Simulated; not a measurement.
# AlN (F-43m): energy less the reference against volume, fitted and tested on a withheld row

System: AlN (F-43m), 1 N and 1 Al in the cell. From the study “AlN (F-43m): zone-centre modes under pressure”.

Method: DFT PBE, scalar-relativistic, plane waves, PAW; PAW set soft_1. Settings shared by all rows: cutoff 420 eV. Only the zone centre was solved, so an instability at another wavevector cannot show here.

Each row is one cell with its response, relaxed at fixed volume as far as symmetry leaves anything free; energies are extrapolated to zero smearing, and E0 is that at rest; shape and atoms are relaxed in each cell where symmetry leaves them free.

The table, with one value held back:

```
volume (Å³/atom)  energy less the reference (meV/atom)
          9.5997                                 76.27
           9.813                                 47.11
          10.026                                 25.58
           10.24                                 11.00
          10.453                                  2.66
           10.56                                  0.63
          10.666                                  0.00
           10.88                                  2.47
          11.093                                  9.63
          11.306                                     ?
```

**Question.** What energy less the reference should the row at volume = 11.306 Å³/atom hold? Fit a suitable law to the other rows.

**Law.** Energy against volume follows the Birch–Murnaghan form, which is a polynomial in the Eulerian strain: third order, a cubic in t = (V/10.56)^(−2/3) − 1. In symbols, E = c0 + c1 t + c2 t² + c3 t³, with energy less the reference in meV/atom.

**Fit.** Least squares on 9 rows gives c0 = 0.64434, c1 = 195.174, c2 = 14630.3 and c3 = -673.956.

```
volume (Å³/atom)           t  computed     fit  computed − fit
          9.5997    0.065624     76.27  76.268           0.002
           9.813    0.050126     47.11  47.103           0.007
          10.026      0.0352     25.58  25.612          -0.032
           10.24    0.020726     11.00  10.968           0.032
          10.453   0.0068126      2.66   2.653           0.007
           10.56           0      0.63   0.644          -0.014
          10.666  -0.0066364      0.00  -0.006           0.006
           10.88   -0.019705      2.47   2.484          -0.014
          11.093   -0.032294      9.63   9.622           0.008
```

The slope vanishes at t = -0.006667, so the minimum lies at V = 10.56 × (1 + t)^(−3/2) = 10.67 Å³/atom. There B = V d²E/dV² = (4/9)(1 + t)² (d²E/dt²) / V = 193 GPa.

**Prediction.** At volume = 11.306 Å³/atom, t = -0.044487, so the law predicts 20.976 meV/atom. The computed value is 20.98 meV/atom, within one unit of its last digit of the prediction. The row lies beyond the fitted rows, so this is an extrapolation. The miss is of the size of the rounding of the printed values.

Wall times in the study that this comes from, which may hold more runs than are used here (PBE, AlN, 2 atoms, cutoff 420 eV), all on 4 threads of Arm Neoverse V1, shared host:

| run | k-mesh | runs | wall time |
| --- | --- | --- | --- |
| cell relaxation | 10×10×10 | 1 | 2.9 s |
| cell relaxation | 12×12×12 | 1 | 1.8 s |
| DFPT phonons and Raman tensors | 12×12×12 | 1 | 34 s |
| SCF | 12×12×12 | 9 | 0.53 to 0.66 s each |
| DFPT phonons | 12×12×12 | 9 | 5.9 to 12 s each |

[Logs are printed without paths, hosts, clocks, repeated set-up lines and the standing remarks that a program may print on its own settings, such as how far it seeks lower states.]

[Hosts, paths, dates, database ids (printed as entryN), source tags and the programs' standing remarks are cut or masked in the printed files.]
